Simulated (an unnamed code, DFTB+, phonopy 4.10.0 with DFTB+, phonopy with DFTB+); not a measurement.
# O (P6_3/mmc): cheap methods against DFT phonons, part 3 of 4

What does a cheap method lose on the vibrations of O (P6_3/mmc)?

unnamed code; DFT PBEsol, scalar-relativistic, plane waves, PAW (first level; the others are named where they enter).

So far, highest frequency (cm⁻¹): step 7 (linear response in the unnamed code) 1579.

### 10. Force constants by phonopy, DFTB+ GFN1-xTB

Level of this step: GFN1-xTB tight binding, periodic (phonopy 4.10.0 with DFTB+).

Forces over shifts give the constants, symmetry fills in the rest, and the drift of the forces is removed so that the acoustic modes vanish at Γ. Only wavevectors that fit the supercell are exact.

File phonons.py:

```python
import numpy as np
import phonopy

ph = phonopy.load('phonopy_disp.yaml', produce_fc=False, is_nac=False)
f = np.load('forces.npy')
ph.forces = f - f.mean(axis=1, keepdims=True)
ph.produce_force_constants()
ph.symmetrize_force_constants()
ph.run_mesh([3, 3, 2], is_gamma_center=True)
m = ph.get_mesh_dict()
for q, w, x in zip(m['qpoints'], m['weights'], m['frequencies']):
    print('q', np.round(q, 4), 'weight', w, 'THz', np.round(x, 3))
ph.run_mesh([15, 15, 15], is_gamma_center=True)
ph.run_thermal_properties(temperatures=[100, 300], cutoff_frequency=0.05)
for t, F, S, C in zip(*ph.thermal_properties.thermal_properties):
    print(f'T {t:.0f} K  F {F:.3f} kJ/mol  S {S:.3f} J/K/mol  Cv {C:.3f} J/K/mol')
```

Launch:

```
> python phonons.py
```

The program printed:

```text
<dir> DeprecationWarning: get_mesh_dict() is deprecated. Use the mesh property to access the Mesh result object; its qpoints, weights, frequencies, eigenvectors, and group_velocities attributes replace the dict keys.
  m = ph.get_mesh_dict()
q [0. 0. 0.] weight 1 THz [-4.6900e-01 -0.0000e+00 -0.0000e+00  0.0000e+00  3.3000e-02  3.3000e-02
  1.4917e+01  1.4917e+01  1.4917e+01  1.4917e+01  5.0891e+01  5.2674e+01]
q [0.3333 0.     0.    ] weight 6 THz [-8.488 -8.478 -7.244 -7.243  1.38   1.415 10.592 10.602 13.782 13.782
 47.463 47.896]
q [0.3333 0.3333 0.    ] weight 2 THz [-11.218 -11.217 -11.217 -11.217   8.006   8.006   8.006   8.007   9.956
   9.956  44.922  44.922]
q [ 0.   0.  -0.5] weight 1 THz [-3.5100e-01 -3.5100e-01  2.3000e-02  2.3000e-02  2.3000e-02  2.3000e-02
  1.4917e+01  1.4917e+01  1.4917e+01  1.4917e+01  5.1833e+01  5.1833e+01]
q [ 0.3333  0.     -0.5   ] weight 6 THz [-8.483 -8.483 -7.243 -7.243  1.398  1.398 10.597 10.597 13.782 13.782
 47.677 47.677]
q [ 0.3333  0.3333 -0.5   ] weight 2 THz [-11.217 -11.217 -11.217 -11.217   8.006   8.006   8.007   8.007   9.956
   9.956  44.922  44.922]
T 100 K  F 28.841 kJ/mol  S 14.654 J/K/mol  Cv 16.260 J/K/mol
T 300 K  F 22.733 kJ/mol  S 45.212 J/K/mol  Cv 39.155 J/K/mol
```

Worked out from the results:

- share of modes beyond 3i cm⁻¹ on the dense interpolated mesh: 0.3601
- lowest frequency on the path: -375.4 cm⁻¹
- highest optical zone-centre mode (no LO-TO term): 1757 cm⁻¹
- lowest optical zone-centre mode: -15.65 cm⁻¹
- lowest mode on the q mesh (acoustic ones at the zone centre apart): -374.2 cm⁻¹

No LO-TO term; unit eigenvectors of the mass-weighted matrix. Modes at Γ (negative means imaginary):

```csv
mode,frequency (cm⁻¹)
1,-15.7
2,0.0
3,0.0
4,0.0
5,1.1
6,1.1
7,497.6
8,497.6
9,497.6
10,497.6
11,1697.5
12,1757.0
```

Frequencies (cm⁻¹) at each irreducible wavevector; negative means imaginary. Frequencies by wavevector:

```csv
q (fractions),star,mode 1,mode 2,mode 3,mode 4,mode 10,mode 11,mode 12
0 0 0,1,-15.65,0,0,0,497.6,1698,1757
0.3333 0 0,6,-283.1,-282.8,-241.6,-241.6,459.7,1583,1598
0.3333 0.3333 0,2,-374.2,-374.2,-374.2,-374.1,332.1,1498,1498
0 0 -0.5,1,-11.71,-11.71,0.78,0.78,497.6,1729,1729
0.3333 0 -0.5,6,-283,-283,-241.6,-241.6,459.7,1590,1590
0.3333 0.3333 -0.5,2,-374.2,-374.2,-374.2,-374.2,332.1,1498,1498
```

Phonopy, no LO-TO term. Phonon branches along the path, in cm⁻¹:

```csv
point,branch 1,branch 2,branch 3,branch 4,branch 9,branch 10,branch 11,branch 12
Γ,-16,0,0,0,498,498,1698,1757
halfway,-220,-220,-183,-183,473,473,1626,1654
M,-341,-341,-298,-298,445,445,1536,1537
halfway,-361,-361,-334,-334,398,398,1518,1519
K,-374,-374,-374,-374,332,332,1498,1498
halfway,-253,-253,-221,-221,452,452,1604,1626
Γ,-16,0,0,0,498,498,1698,1757
halfway,-15,-7,0,0,498,498,1707,1749
A,-12,-12,1,1,498,498,1729,1729
halfway,-220,-220,-183,-183,473,473,1640,1640
L,-341,-341,-298,-298,445,445,1536,1536
halfway,-361,-361,-334,-334,398,398,1518,1518
H,-374,-374,-374,-374,332,332,1498,1498
halfway,-253,-253,-221,-221,452,452,1615,1615
A,-12,-12,1,1,498,498,1729,1729
jump to L,-341,-341,-298,-298,445,445,1536,1536
halfway,-341,-341,-298,-298,445,445,1536,1536
M,-341,-341,-298,-298,445,445,1536,1537
jump to H,-374,-374,-374,-374,332,332,1498,1498
halfway,-374,-374,-374,-374,332,332,1498,1498
K,-374,-374,-374,-374,332,332,1498,1498
```

The thermal lines of the log leave the imaginary modes out and are not taken as results.

The highest mode goes from 1579 cm⁻¹ in the first level to 1757 cm⁻¹ in the same cell, which was relaxed with PBEsol and not with GFN1-xTB.

### 11. The two compared: unnamed-code PBEsol and DFTB+ GFN1-xTB

Modes are matched by rank at each shared wavevector, so modes of unlike symmetry can be paired where their order differs.

Numbers from this step:

```
root-mean-square difference             : 157.8 cm⁻¹
largest difference                      : 397.8 cm⁻¹
root-mean-square difference on the path : 187.4 cm⁻¹
largest difference on the path          : 462.5 cm⁻¹
```

The 12 of 66 modes that differ most. Frequencies side by side:

```csv
q (reciprocal lattice),mode,unnamed-code PBEsol (cm⁻¹),DFTB+ GFN1-xTB (cm⁻¹)
0 0.3333 0,3,154.7,-241.6
0 0.3333 0,4,156.2,-241.6
0 0.3333 -0.5,3,155.4,-241.6
0 0.3333 -0.5,4,155.4,-241.6
0.3333 0.3333 0,1,-111.2,-374.2
0.3333 0.3333 0,2,-110.7,-374.2
0.3333 0.3333 0,3,-110.7,-374.2
0.3333 0.3333 0,4,-110.7,-374.1
0.3333 0.3333 -0.5,1,-111,-374.2
0.3333 0.3333 -0.5,2,-111,-374.2
0.3333 0.3333 -0.5,3,-110.7,-374.2
0.3333 0.3333 -0.5,4,-110.7,-374.2
```

Lines: unnamed-code PBEsol. Phonon branches along the path, in cm⁻¹:

```csv
point,branch 1,branch 2,branch 3,branch 4,branch 9,branch 10,branch 11,branch 12
Γ,0,0,0,4,493,493,1566,1579
halfway,-83,-83,119,120,492,493,1485,1492
M,-160,-159,164,165,490,490,1400,1400
halfway,-154,-154,110,111,464,464,1390,1390
K,-111,-111,-111,-111,404,405,1379,1379
halfway,-91,-91,131,133,483,483,1464,1469
Γ,0,0,0,4,493,493,1566,1579
halfway,2,2,4,4,493,493,1568,1577
A,3,3,3,3,493,493,1572,1572
halfway,-83,-83,120,120,492,492,1488,1488
L,-159,-159,164,164,490,490,1400,1400
halfway,-154,-154,110,110,464,464,1390,1390
H,-111,-111,-111,-111,404,404,1379,1379
halfway,-91,-91,132,132,483,483,1467,1467
A,3,3,3,3,493,493,1572,1572
L,-159,-159,164,164,490,490,1400,1400
halfway,-160,-159,164,164,490,490,1400,1400
M,-160,-159,164,165,490,490,1400,1400
H,-111,-111,-111,-111,404,404,1379,1379
halfway,-111,-111,-111,-111,404,404,1379,1379
K,-111,-111,-111,-111,404,405,1379,1379
```

The same for DFTB+ GFN1-xTB:

```csv
point,branch 1,branch 2,branch 3,branch 4,branch 9,branch 10,branch 11,branch 12
Γ,-16,0,0,0,498,498,1698,1757
M,-341,-341,-298,-298,445,445,1536,1537
K,-374,-374,-374,-374,332,332,1498,1498
Γ,-16,0,0,0,498,498,1698,1757
A,-12,-12,1,1,498,498,1729,1729
L,-341,-341,-298,-298,445,445,1536,1536
H,-374,-374,-374,-374,332,332,1498,1498
A,-12,-12,1,1,498,498,1729,1729
L,-341,-341,-298,-298,445,445,1536,1536
M,-341,-341,-298,-298,445,445,1536,1537
H,-374,-374,-374,-374,332,332,1498,1498
K,-374,-374,-374,-374,332,332,1498,1498
```

Differences on the mesh leave out the acoustic modes at Γ and count each listed wavevector once.

The largest difference on the solved modes is 397.8 cm⁻¹, 25 % of the first level's highest frequency, between 156 and 242i cm⁻¹ as paired by rank.

### 12. The level's own cell, DFTB+ GFN1-xTB

A level has its own equilibrium cell, which is sought here; levels that aren't relaxed below take the first one's cell. 

File relax.py:

```python
import os
import numpy as np
from ase.io import read, write
from ase.units import Rydberg
from ase.calculators.dftb import Dftb
from ase.constraints import FixSymmetry
from ase.optimize import BFGS
from ase.filters import FrechetCellFilter

def calculator(label):
    return Dftb(label=label, directory=label, kpts={'size': (18, 18, 4), 'gamma': True}, Hamiltonian_='xTB', Hamiltonian_Method='GFN1-xTB', Hamiltonian_SCCTolerance=1e-8, Hamiltonian_MaxSCCIterations=200, Hamiltonian_Filling='Fermi { Temperature [K] = 1160 }', Hamiltonian_Mixer='Broyden { MixingParameter = 0.1 }')

atoms = read('POSCAR')
atoms.set_constraint(FixSymmetry(atoms))
atoms.calc = calculator('relax')
opt = BFGS(FrechetCellFilter(atoms), trajectory='relax.traj')
if not opt.run(fmax=0.002, steps=60):
    raise RuntimeError('relaxation not converged')
print('cell', atoms.cell.cellpar().round(4), 'volume per atom', round(atoms.get_volume() / len(atoms), 4))
atoms.set_constraint()
if not os.environ.get('OMPI_COMM_WORLD_RANK', '0').strip('0'):
    write('POSCAR_relaxed', atoms, format='vasp', direct=True, parallel=False)
```

File POSCAR:

```
O 
 1.0000000000000000
     2.4482615491532553    0.0000000029999731    0.0000000000000000
    -1.2241307771746806    2.1202566951753767    0.0000000000000000
     0.0000000000000000    0.0000000000000000    9.2418206662623561
 O  
   4
Direct
  0.3333333333333333  0.6666666666666666  0.3151892396943545
  0.6666666666666666  0.3333333333333334  0.6848107603056455
  0.6666666666666666  0.3333333333333334  0.8151892396943544
  0.3333333333333333  0.6666666666666666  0.1848107603056453
```

Launch:

```
> OMP_NUM_THREADS=2 python relax.py
```

The program printed:

```text
[clock times left out]
Step          Energy          fmax
BFGS:    0     -498.709959        1.054020
BFGS:    1     -498.743055        1.035476
BFGS:    2     -499.083355        0.635861
[...]
BFGS:   18     -499.182674        0.002455
BFGS:   19     -499.182668        0.000123
cell [  2.2591   2.2591   7.8212  90.      90.     120.    ] volume per atom 8.642
```

Relaxation path:

```csv
step,energy less that of the first step (eV),largest force (eV/Å),volume (Å³)
1,0.0000,0.1180,47.97
2,-0.0331,0.2215,47.59
3,-0.3734,0.6378,42.95
4,-0.4051,0.0114,38.98
5,-0.4402,0.0537,40.98
6,-0.4422,0.0144,40.72
7,-0.4424,0.0071,40.67
8,-0.4427,0.0001,40.60
9,-0.4434,0.0150,40.42
10,-0.4447,0.0346,40.03
11,-0.4481,0.0449,39.02
12,-0.4551,0.0892,36.83
13,-0.4607,0.3294,34.92
14,-0.4685,0.2485,34.35
15,-0.4712,0.2537,35.09
16,-0.4725,0.0163,34.27
17,-0.4728,0.0309,34.57
18,-0.4727,0.0157,34.55
19,-0.4727,0.0029,34.56
20,-0.4727,0.0000,34.57
```

```csv
cell as run,before,after,change
a (Å),2.448,2.259,-7.7 %
b (Å),2.448,2.259,-7.7 %
c (Å),9.242,7.821,-15.4 %
volume (Å³/atom),11.99,8.64,-27.9 %
```

The atoms that moved most (Å, as changes of fractional coordinates times the final cell):

```csv
atom,dx,dy,dz,length
O2,0.000,0.000,-0.089,0.089
O3,0.000,0.000,0.089,0.089
O1,0.000,0.000,0.089,0.089
O4,0.000,0.000,-0.089,0.089
```

The relaxed structure:

```cif
data_structure
_symmetry_space_group_name_H-M 'P 1'
_symmetry_Int_Tables_number 1
_cell_length_a 2.2591
_cell_length_b 2.2591
_cell_length_c 7.8212
_cell_angle_alpha 90.000
_cell_angle_beta 90.000
_cell_angle_gamma 120.000
_cell_volume 34.57
loop_
_atom_site_label
_atom_site_type_symbol
_atom_site_fract_x
_atom_site_fract_y
_atom_site_fract_z
_atom_site_occupancy
O1 O 0.33333 0.66667 0.32662 1
O2 O 0.66667 0.33333 0.67338 1
O3 O 0.66667 0.33333 0.82662 1
O4 O 0.33333 0.66667 0.17338 1
```

Worked out from the results:

| Property | Result |
| --- | --- |
| volume per atom | 8.642 Å³ |

Its volume is 27.9 % below that of the first level.

### 13. Forces on displaced supercells, DFTB+ GFN1-xTB (own cell)

File forces.py:

```python
import os
import numpy as np
from ase.io import read, write
from ase.units import Rydberg
from ase.calculators.dftb import Dftb
from glob import glob

def calculator(label):
    return Dftb(label=label, directory=label, kpts={'size': (6, 6, 2), 'gamma': True}, Hamiltonian_='xTB', Hamiltonian_Method='GFN1-xTB', Hamiltonian_SCCTolerance=1e-8, Hamiltonian_MaxSCCIterations=200, Hamiltonian_Filling='Fermi { Temperature [K] = 1160 }', Hamiltonian_Mixer='Broyden { MixingParameter = 0.1 }')

forces = []
for name in sorted(glob('POSCAR-*')):
    atoms = read(name, format='vasp')
    atoms.calc = calculator(name.replace('POSCAR', 'disp'))
    forces.append(atoms.get_forces())
    print(name, 'energy', round(atoms.get_potential_energy(), 6), 'eV  largest force', round(float(abs(forces[-1]).max()), 5), 'eV/A', flush=True)
np.save('forces.npy', np.array(forces))
```

File POSCAR:

```
O 
 1.0000000000000000
     2.2590943769364937    0.0000000000000000    0.0000000000000000
    -1.1295471884682471    1.9564331199735816    0.0000000000000000
     0.0000000000000000    0.0000000000000000    7.8211933000000000
 O  
   4
Direct
  0.3333333333333332  0.6666666666666665  0.3266243000000000
  0.6666666666666665  0.3333333333333333  0.6733757000000001
  0.6666666666666665  0.3333333333333333  0.8266243000000001
  0.3333333333333332  0.6666666666666665  0.1733757000000000
```

File displace.py:

```python
import phonopy
from phonopy.interface.calculator import read_crystal_structure, write_supercells_with_displacements
cell, info = read_crystal_structure('POSCAR', interface_mode='vasp')
ph = phonopy.Phonopy(cell, supercell_matrix=[3, 3, 2], primitive_matrix='P')
ph.generate_displacements(distance=0.02)
write_supercells_with_displacements('vasp', ph.supercell, ph.supercells_with_displacements)
ph.save('phonopy_disp.yaml')
print(len(ph.supercells_with_displacements), 'displaced supercells of', len(ph.supercell), 'atoms')
```

Launch:

```
> python displace.py
> OMP_NUM_THREADS=2 python forces.py
```

The program printed:

```text
POSCAR-001 energy -8985.275039 eV  largest force 1.34911 eV/A
POSCAR-002 energy -8985.274349 eV  largest force 1.50097 eV/A
```

The largest force components lie between 1.3 and 1.5 eV/Å.

### 14. From forces to phonons, DFTB+ GFN1-xTB (own cell)

phonons.py is that of step 10.

Launch:

```
> python phonons.py
```

The program printed:

```text
<dir> DeprecationWarning: get_mesh_dict() is deprecated. Use the mesh property to access the Mesh result object; its qpoints, weights, frequencies, eigenvectors, and group_velocities attributes replace the dict keys.
  m = ph.get_mesh_dict()
q [0. 0. 0.] weight 1 THz [-0.     0.     0.     0.529  0.529  2.384 18.337 18.337 18.342 18.342
 50.986 53.055]
q [0.3333 0.     0.    ] weight 6 THz [-7.188 -7.152  5.049  5.186  7.067  7.19  15.793 15.885 17.637 17.643
 47.419 48.236]
q [0.3333 0.3333 0.    ] weight 2 THz [-7.97  -7.948 -7.948 -7.906 12.335 12.335 14.425 14.428 14.428 14.435
 44.822 44.822]
q [ 0.   0.  -0.5] weight 1 THz [ 0.374  0.374  0.374  0.374  1.672  1.672 18.34  18.34  18.34  18.34
 52.071 52.071]
q [ 0.3333  0.     -0.5   ] weight 6 THz [-7.17  -7.17   5.116  5.116  7.13   7.13  15.839 15.839 17.64  17.64
 47.823 47.823]
q [ 0.3333  0.3333 -0.5   ] weight 2 THz [-7.948 -7.948 -7.938 -7.938 12.336 12.336 14.428 14.428 14.43  14.43
 44.822 44.822]
T 100 K  F 35.880 kJ/mol  S 12.071 J/K/mol  Cv 17.463 J/K/mol
T 300 K  F 29.960 kJ/mol  S 46.446 J/K/mol  Cv 46.874 J/K/mol
```

Numbers from this step:

| Item | Value |
| --- | --- |
| share of modes beyond 3i cm⁻¹ on the dense interpolated mesh | 0.2043 |
| lowest frequency on the path | -304.4 cm⁻¹ |
| highest optical zone-centre mode (no LO-TO term) | 1770 cm⁻¹ |
| lowest optical zone-centre mode | 17.64 cm⁻¹ |
| lowest mode on the q mesh (acoustic ones at the zone centre apart) | -265.9 cm⁻¹ |

No LO-TO term; unit eigenvectors of the mass-weighted matrix. Modes at Γ:

```csv
mode,frequency (cm⁻¹)
1,0.0
2,0.0
3,0.0
4,17.6
5,17.6
6,79.5
7,611.7
8,611.7
9,611.8
10,611.8
11,1700.7
12,1769.7
```

Frequencies (cm⁻¹) at each irreducible wavevector; negative means imaginary. Frequencies by wavevector:

```csv
q (fractions),star,mode 1,mode 2,mode 3,mode 4,mode 10,mode 11,mode 12
0 0 0,1,0,0,0,17.64,611.8,1701,1770
0.3333 0 0,6,-239.8,-238.6,168.4,173,588.5,1582,1609
0.3333 0.3333 0,2,-265.9,-265.1,-265.1,-263.7,481.5,1495,1495
0 0 -0.5,1,12.47,12.47,12.47,12.47,611.8,1737,1737
0.3333 0 -0.5,6,-239.2,-239.2,170.7,170.7,588.4,1595,1595
0.3333 0.3333 -0.5,2,-265.1,-265.1,-264.8,-264.8,481.3,1495,1495
```

Phonopy, no LO-TO term. The phonon branches at the labelled points (cm⁻¹):

```csv
point,branch 1,branch 2,branch 3,branch 4,branch 9,branch 10,branch 11,branch 12
Γ,0,0,0,18,612,612,1701,1770
halfway,-175,-174,156,156,597,597,1626,1668
M,-303,-302,166,169,578,579,1533,1542
halfway,-303,-302,-102,-97,550,550,1514,1521
K,-266,-265,-265,-264,481,482,1495,1495
halfway,-196,-195,128,134,584,584,1603,1638
Γ,0,0,0,18,612,612,1701,1770
halfway,7,7,16,16,612,612,1712,1760
A,12,12,12,12,612,612,1737,1737
halfway,-174,-174,158,158,597,597,1647,1647
L,-303,-303,167,167,578,578,1537,1537
halfway,-303,-303,-100,-100,550,550,1517,1517
H,-265,-265,-265,-265,481,481,1495,1495
halfway,-196,-196,131,131,584,584,1621,1621
A,12,12,12,12,612,612,1737,1737
jump to L,-303,-303,167,167,578,578,1537,1537
halfway,-303,-302,166,168,578,579,1534,1540
M,-303,-302,166,169,578,579,1533,1542
jump to H,-265,-265,-265,-265,481,481,1495,1495
halfway,-266,-265,-265,-264,481,481,1495,1495
K,-266,-265,-265,-264,481,482,1495,1495
```

The thermal lines of the log leave the imaginary modes out and are not taken as results.

The highest mode goes from 1579 cm⁻¹ in the first level to 1770 cm⁻¹, in a cell 27.9 % smaller, which alone would push it that way.

### 15. Side by side: unnamed-code PBEsol and DFTB+ GFN1-xTB (own cell)

Modes are paired by rank here, not by symmetry.

Worked out from the results:

| Quantity | Value |
| --- | --- |
| root-mean-square difference | 109.4 cm⁻¹ |
| largest difference | 191 cm⁻¹ |
| root-mean-square difference on the path | 109.9 cm⁻¹ |
| largest difference on the path | 237.7 cm⁻¹ |

The 12 of 69 modes that differ most. Frequencies side by side:

```csv
q (reciprocal lattice),mode,unnamed-code PBEsol (cm⁻¹),DFTB+ GFN1-xTB (own cell) (cm⁻¹)
0 0 0,12,1579,1770
0 0 -0.5,11,1572,1737
0 0 -0.5,12,1572,1737
0 0.3333 0,12,1447,1609
0.3333 0.3333 0,1,-111.2,-265.9
0.3333 0.3333 0,2,-110.7,-265.1
0.3333 0.3333 0,3,-110.7,-265.1
0.3333 0.3333 0,4,-110.7,-263.7
0.3333 0.3333 -0.5,1,-111,-265.1
0.3333 0.3333 -0.5,2,-111,-265.1
0.3333 0.3333 -0.5,3,-110.7,-264.8
0.3333 0.3333 -0.5,4,-110.7,-264.8
```

Lines: unnamed-code PBEsol. Phonon branches along the path, in cm⁻¹:

(Unchanged from step 11.)

The same for DFTB+ GFN1-xTB (own cell):

```csv
point,branch 1,branch 2,branch 3,branch 4,branch 9,branch 10,branch 11,branch 12
Γ,0,0,0,18,612,612,1701,1770
M,-303,-302,166,169,578,579,1533,1542
K,-266,-265,-265,-264,481,482,1495,1495
Γ,0,0,0,18,612,612,1701,1770
A,12,12,12,12,612,612,1737,1737
L,-303,-303,167,167,578,578,1537,1537
H,-265,-265,-265,-265,481,481,1495,1495
A,12,12,12,12,612,612,1737,1737
L,-303,-303,167,167,578,578,1537,1537
M,-303,-302,166,169,578,579,1533,1542
H,-265,-265,-265,-265,481,481,1495,1495
K,-266,-265,-265,-264,481,482,1495,1495
```

Differences on the mesh leave out the acoustic modes at Γ and count each listed wavevector once.

The largest difference on the solved modes is 191.0 cm⁻¹, 12 % of the first level's highest frequency, between 1579 and 1770 cm⁻¹ as paired by rank.

### 16. Atoms to rest in the given cell, DFTB+ GFN2-xTB

The cell is kept, and the atoms are brought to rest at this level, so that the force constants belong to its own geometry. Extended tight binding keeps a minimal basis and fitted matrix elements, to save cost against DFT; its parameters were fitted to molecules.

This step: GFN2-xTB tight binding, periodic (DFTB+ 25.1).

File relax.py:

```python
import os
import numpy as np
from ase.io import read, write
from ase.units import Rydberg
from ase.calculators.dftb import Dftb
from ase.constraints import FixSymmetry
from ase.optimize import BFGS

def calculator(label):
    return Dftb(label=label, directory=label, kpts={'size': (18, 18, 4), 'gamma': True}, Hamiltonian_='xTB', Hamiltonian_Method='GFN2-xTB', Hamiltonian_SCCTolerance=1e-8, Hamiltonian_MaxSCCIterations=200, Hamiltonian_Filling='Fermi { Temperature [K] = 1160 }', Hamiltonian_Mixer='Broyden { MixingParameter = 0.1 }')

atoms = read('POSCAR')
atoms.set_constraint(FixSymmetry(atoms))
atoms.calc = calculator('relax')
opt = BFGS(atoms, trajectory='relax.traj')
if not opt.run(fmax=0.002, steps=60):
    raise RuntimeError('relaxation not converged')
print('cell', atoms.cell.cellpar().round(4), 'volume per atom', round(atoms.get_volume() / len(atoms), 4))
atoms.set_constraint()
if not os.environ.get('OMPI_COMM_WORLD_RANK', '0').strip('0'):
    write('POSCAR_relaxed', atoms, format='vasp', direct=True, parallel=False)
```

File POSCAR:

```
O 
 1.0000000000000000
     2.4482615491532553    0.0000000029999731    0.0000000000000000
    -1.2241307771746806    2.1202566951753767    0.0000000000000000
     0.0000000000000000    0.0000000000000000    9.2418206662623561
 O  
   4
Direct
  0.3333333333333333  0.6666666666666666  0.3151892396943545
  0.6666666666666666  0.3333333333333334  0.6848107603056455
  0.6666666666666666  0.3333333333333334  0.8151892396943544
  0.3333333333333333  0.6666666666666666  0.1848107603056453
```

Launch:

```
> OMP_NUM_THREADS=2 python relax.py
```

The program printed:

```text
[clock times left out]
Step          Energy          fmax
BFGS:    0     -432.571282        0.469575
BFGS:    1     -432.569920        0.555971
BFGS:    2     -432.574076        0.010973
BFGS:    3     -432.574078        0.000264
cell [  2.4483   2.4483   9.2418  90.      90.     120.    ] volume per atom 11.9934
```

Relaxation path:

```csv
step,energy less that of the first step (eV),largest force (eV/Å)
1,0.0000,0.4696
2,0.0014,0.5560
3,-0.0028,0.0110
4,-0.0028,0.0003
```

Numbers from this step:

| Property | Result |
| --- | --- |
| volume per atom | 11.99 Å³ |

The free energy falls by 0.7 meV an atom, and the optimiser's largest gradient ends at 2.6e-4 eV/Å.

(Part 3 of 4 ends here.)

[Host names and launcher messages were left out of these logs when they were recorded.]

[Logs are printed without paths, hosts, clocks, repeated set-up lines and the standing remarks that a program may print on its own settings, such as how far it seeks lower states.]

[Hosts, paths, dates, database ids (printed as entryN), source tags and the programs' standing remarks are cut or masked in the printed files.]
